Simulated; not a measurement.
**Charge state +1 of H_i (antibonding, by N) in GaN (F-43m)**

One charge state (+1) of a hydrogen interstitial in GaN (F-43m), run in a cell of 54 host atoms with 1 H put in.

Calculated with an electronic-structure code; plane-wave PAW DFT, r2SCAN and HSE06; relaxation and single points of a defect supercell at fixed charge in a uniform background.

Report form: the programs' logs are mostly left out.

## Step 1: Set-up

The cell holds 55 atoms: 27 Ga, 27 N and 1 H. Cell: a = 9.542 Å, b = 9.542 Å, c = 9.542 Å, α = 60.0°, β = 60.0°, γ = 60.0°. It derives from GaN (space group F-43m). Nearest the centre at fractional (0.461, 0.284, 0.461): H55 at 0.00 Å, N28 at 1.03 Å, Ga29 at 1.88 Å, Ga45 at 1.88 Å, Ga27 at 1.88 Å, N22 at 2.41 Å, N24 at 2.41 Å, N40 at 2.41 Å. The cell carries charge +1.

Coordinates:

```xyz
55
Lattice="0.0000 6.7473 6.7473 6.7473 0.0000 6.7473 6.7473 6.7473 0.0000" Properties=species:S:1:pos:R:3 pbc="T T T"
Ga    0.0000    0.0000    0.0000
N     1.1245    1.1245    1.1245
Ga    2.2491    2.2491    0.0000
N     3.3736    3.3736    1.1245
Ga    4.4982    4.4982    0.0000
N     5.6227    5.6227    1.1245
Ga    2.2491    0.0000    2.2491
N     3.3736    1.1245    3.3736
Ga    4.4981    2.2491    2.2491
N     5.6228    3.3736    3.3736
Ga    6.7473    4.4982    2.2491
N     7.8719    5.6227    3.3736
Ga    4.4982    0.0000    4.4982
N     5.6227    1.1245    5.6227
Ga    6.7473    2.2491    4.4982
N     7.8719    3.3736    5.6227
Ga    8.9964    4.4982    4.4982
N    10.1209    5.6227    5.6227
Ga    0.0000    2.2491    2.2491
N     1.1245    3.3736    3.3736
Ga    2.2491    4.4981    2.2491
N     3.3736    5.6228    3.3736
Ga    4.4982    6.7473    2.2491
N     5.6227    7.8719    3.3736
Ga    2.2491    2.2491    4.4981
N     3.3736    3.3736    5.6228
Ga    4.4981    4.4981    4.4981
N     5.6228    5.6228    5.6228
Ga    6.7473    6.7473    4.4981
N     7.8719    7.8719    5.6228
Ga    4.4982    2.2491    6.7473
N     5.6227    3.3736    7.8719
Ga    6.7473    4.4981    6.7473
N     7.8719    5.6228    7.8719
Ga    8.9964    6.7473    6.7473
N    10.1209    7.8719    7.8719
Ga    0.0000    4.4982    4.4982
N     1.1245    5.6227    5.6227
Ga    2.2491    6.7473    4.4982
N     3.3736    7.8719    5.6227
Ga    4.4982    8.9964    4.4982
N     5.6227   10.1209    5.6227
Ga    2.2491    4.4982    6.7473
N     3.3736    5.6227    7.8719
Ga    4.4981    6.7473    6.7473
N     5.6228    7.8719    7.8719
Ga    6.7473    8.9964    6.7473
N     7.8719   10.1209    7.8719
Ga    4.4982    4.4982    8.9964
N     5.6227    5.6227   10.1209
Ga    6.7473    6.7473    8.9964
N     7.8719    7.8719   10.1209
Ga    8.9964    8.9964    8.9964
N    10.1209   10.1209   10.1209
H     5.0281    6.2175    5.0281
```

Known beforehand: the electronic dielectric constant, 6.00, and the static one, 10.56, computed on the host (DFPT, PBEsol).

The cell's shortest repeat is 9.5 Å.

## Step 2: Geometry, r2SCAN

Random displacements of about 0.05 Å break the site symmetry at the start, so that the relaxation can reach a distorted minimum if there is one. Forces are taken on a 2×2×2 shifted mesh. The cell holds 1 electron fewer than the neutral one, with a uniform background that keeps it neutral on the whole.

File qp1.relax/input.yaml:

```yaml
crystal:
  lattice:
    - [0.0, 2.24909695, 2.24909695]
    - [2.24909695, 0.0, 2.24909695]
    - [2.24909695, 2.24909695, 0.0]
  atoms:
    - { symbol: Ga, position: [0.0, 0.0, 0.0] }
    - { symbol: "N", position: [0.25, 0.25, 0.25] }
  supercell: [3, 3, 3]
  defects:
    - { interstitial: { symbol: H, position: [0.460735, 0.284462, 0.460735] } }
total_charge: 1
basis:
  ecutwfc: 500
  xc_grid: 2
hamiltonian:
  xc: r2scan
  pseudopotentials: { kind: paw, paw: { folder: soft_1 } }
kpoints:
  mp_grid: { grid: [2, 2, 2], shift: [0.5, 0.5, 0.5] }
scf:
  occupations: { method: fixed }
  max_iter: 80
output:
  forces: true
  charged_corrections:
    epsilon: 6.0
    static_epsilon: 10.56
    defect_position: [0.460735, 0.284462, 0.460735]
relax:
  f_tol: 0.02
  max_steps: 60
  random_displacement: { amplitude: 0.05, seed: 88 }
checkpoint:
  write: "../qp1.relax.run"
  compress: false
  write_wavefunctions: true
  write_every: 100000
```

Launch:

```bash
$ dft run input.yaml --threads 32 --pin off --max-ram 84787MiB --backend cuda --events-out ev --progress --plain --runs-dir out --max-vram 78GiB
```

Wall time 9 s (1 × NVIDIA GB200 with 32 threads of Arm Neoverse V2, shared host); peak memory 2.3 GiB.

The steps of the relaxation:

```csv
step,energy less that of the first step (eV),largest force component (eV/Å)
1,0.0000,4.0070
2,-2.0982,1.3536
3,-2.6145,0.2408
4,-2.6412,0.1246
5,-2.6490,0.0377
6,-2.6493,0.0193
```

The atoms that moved most (Å, from the sites as typed, ahead of the random displacement, the mean shift of all atoms taken out):

```csv
atom,dx,dy,dz,length
H55,-0.088,0.087,-0.088,0.151
Ga27,-0.057,-0.126,-0.057,0.150
Ga45,-0.057,0.057,0.126,0.150
Ga29,0.126,0.057,-0.057,0.149
N28,-0.086,0.086,-0.086,0.149
Ga33,0.034,-0.034,0.034,0.059
N34,-0.018,0.012,-0.018,0.029
N16,-0.018,0.018,-0.012,0.029
```

The largest force component ends at 0.0193 eV/Å, within the tolerance of 0.02 eV/Å. The energy fell by 2.65 eV, counted from the randomly displaced start.

Neighbours of H55 at the end:

```csv
atom,distance (Å)
N28,1.032
Ga27,2.057
Ga45,2.058
Ga29,2.058
N22,2.315
N40,2.316
N24,2.316
Ga39,2.765
Ga23,2.766
Ga41,2.766
```

## Step 3: Levels and charges at this geometry

This run also reports how far each state near the gap is spread.

File qp1.semi/input.yaml:

```yaml
crystal:
  checkpoint: "../qp1.relax.run"
  host: checkpoint
total_charge: 1
basis:
  ecutwfc: 500
  xc_grid: 2
hamiltonian:
  xc: r2scan
  pseudopotentials: { kind: paw, paw: { folder: soft_1 } }
kpoints:
  mp_grid: { grid: [2, 2, 2], shift: [0.5, 0.5, 0.5] }
scf:
  occupations: { method: fixed }
  max_iter: 80
output:
  forces: true
  charged_corrections:
    epsilon: 6.0
    static_epsilon: 10.56
    defect_position: [0.460735, 0.284462, 0.460735]
  eigenvalues: true
  eigenstates: { localisation: true }
checkpoint:
  read: "../qp1.relax.run"
  write: "../qp1.semi.run"
  compress: false
  write_wavefunctions: false
  write_every: 100000
```

The job ended after 2.5 s (1 × NVIDIA GB200 with 32 threads; peak memory 1.7 GiB).

States next to the filling edge at the first k-point, on the run's own zero (eigenstates.tsv). The participation number counts the atoms that a state is spread over, of 55; bands count from 0.

```csv
spin,band,energy (eV),occupation,participation,largest share on,share
both,237,8.682,2.00,31.5,N2,0.06
both,238,8.694,2.00,32.8,N18,0.04
both,239,8.911,2.00,35.1,N54,0.04
both,240,8.924,2.00,36.5,N2,0.04
both,241,9.368,2.00,32.0,N6,0.05
both,242,9.390,2.00,34.0,N42,0.04
both,243,12.263,0.00,53.6,Ga33,0.03
both,244,13.824,0.00,21.5,Ga33,0.15
both,245,14.011,0.00,50.9,Ga27,0.04
both,246,14.120,0.00,50.3,Ga7,0.03
both,247,14.141,0.00,50.9,Ga33,0.03
```

Under r2SCAN at the first k-point of a 2×2×2 shifted mesh, the highest filled state is spread over 34 of 55 atoms, and the lowest empty one, 2.87 eV above it, is spread over 54 of 55 atoms.

## Step 4: Single point, HSE06

Exact exchange opens the gap and lessens the self-interaction that spreads bound carriers; this run is a single point, since a relaxation would cost many times more. This run also reports how far each state near the gap is spread.

qp1.hybm/input.yaml, as its differences from qp1.semi/input.yaml of step 3:

```diff
@@ -5,6 +5,6 @@
 basis:
-  ecutwfc: 500
+  ecutwfc: 420
   xc_grid: 2
 hamiltonian:
-  xc: r2scan
+  xc: hse06
   pseudopotentials: { kind: paw, paw: { folder: soft_1 } }
@@ -24,4 +24,3 @@
 checkpoint:
-  read: "../qp1.relax.run"
-  write: "../qp1.semi.run"
+  write: "../qp1.hybm.run"
   compress: false
```

It took 18 s on 1 × NVIDIA GB200 with 32 threads; peak memory 3.3 GiB; 85 s of CPU time.

Under HSE06 at a 2×2×2 shifted mesh the largest force component on this structure is 0.02 eV/Å.

Under HSE06 at the first k-point of a 2×2×2 shifted mesh, the highest filled state is spread over 34 of 55 atoms, and the lowest empty one, 3.69 eV above it, is spread over 54 of 55 atoms.

From the caveats of place-levels on the HSE06 run of this state at a 2×2×2 shifted mesh, each cut to its opening words:

- charge +1: how wide its charge is, is not read beside other atoms or cores, and a band state would take no correction

## Step 5: What came out

| Property | Result |
| --- | --- |
| charge | +1 |
| total moment | none, the run has no spin polarisation |
| energy gained in the first finished relaxation of this state as set up | 2.65 eV, from the start as set up |
| largest displacement from the places given at the start (r2SCAN) | 0.15 Å |
| neighbours of H55 (r2SCAN) | N 1.03, Ga 2.06, Ga 2.06, Ga 2.06, N 2.32, N 2.32, N 2.32 Å |
| correction by place-levels, image charge and alignment (HSE06) | 0.27 eV |
| highest filled state at the first k-point (r2SCAN, 2×2×2 shifted mesh) | spread over 34 of 55 atoms |
| lowest empty state at the first k-point (r2SCAN, 2×2×2 shifted mesh) | 2.87 eV above it, spread over 54 of 55 atoms |
| highest filled state at the first k-point (HSE06, 2×2×2 shifted mesh) | spread over 34 of 55 atoms |
| lowest empty state at the first k-point (HSE06, 2×2×2 shifted mesh) | 3.69 eV above it, spread over 54 of 55 atoms |

In words: At charge +1 the cell relaxes by 2.65 eV from its start (a figure that depends in part on that start) in its first finished relaxation; after the last one (r2SCAN) atoms stand up to 0.15 Å from the places given at the start; at the first k-point (r2SCAN, 2×2×2 shifted mesh) the highest filled state is spread over 34 of 55 atoms and the lowest empty one lies 2.87 eV above it. place-levels (HSE06) holds charge +1 at 0 μB, and puts (+1/0) at 3.10 eV (with band filling) above the valence top, with a gap of 3.00 eV. The energy fell by 2.649 eV from the randomly displaced start; against the sites as typed, H55 ends farthest off, by 0.15 Å, once the mean shift is taken out. Limits (r2SCAN results): r2SCAN makes the gap too small and tends to spread out bound carriers.

[Logs are printed without paths, hosts, clocks, repeated set-up lines and the standing remarks that a program may print on its own settings, such as how far it seeks lower states.]

[Hosts, paths, dates, database ids (printed as entryN), source tags and the programs' standing remarks are cut or masked in the printed files.]

[A defect's name tells the site on which it was built; relaxed atoms can leave that site.]

[For some hosts the program warned that the k-mesh of the response run may be too coarse for force constants and the static dielectric constant; such warnings are not shown here.]
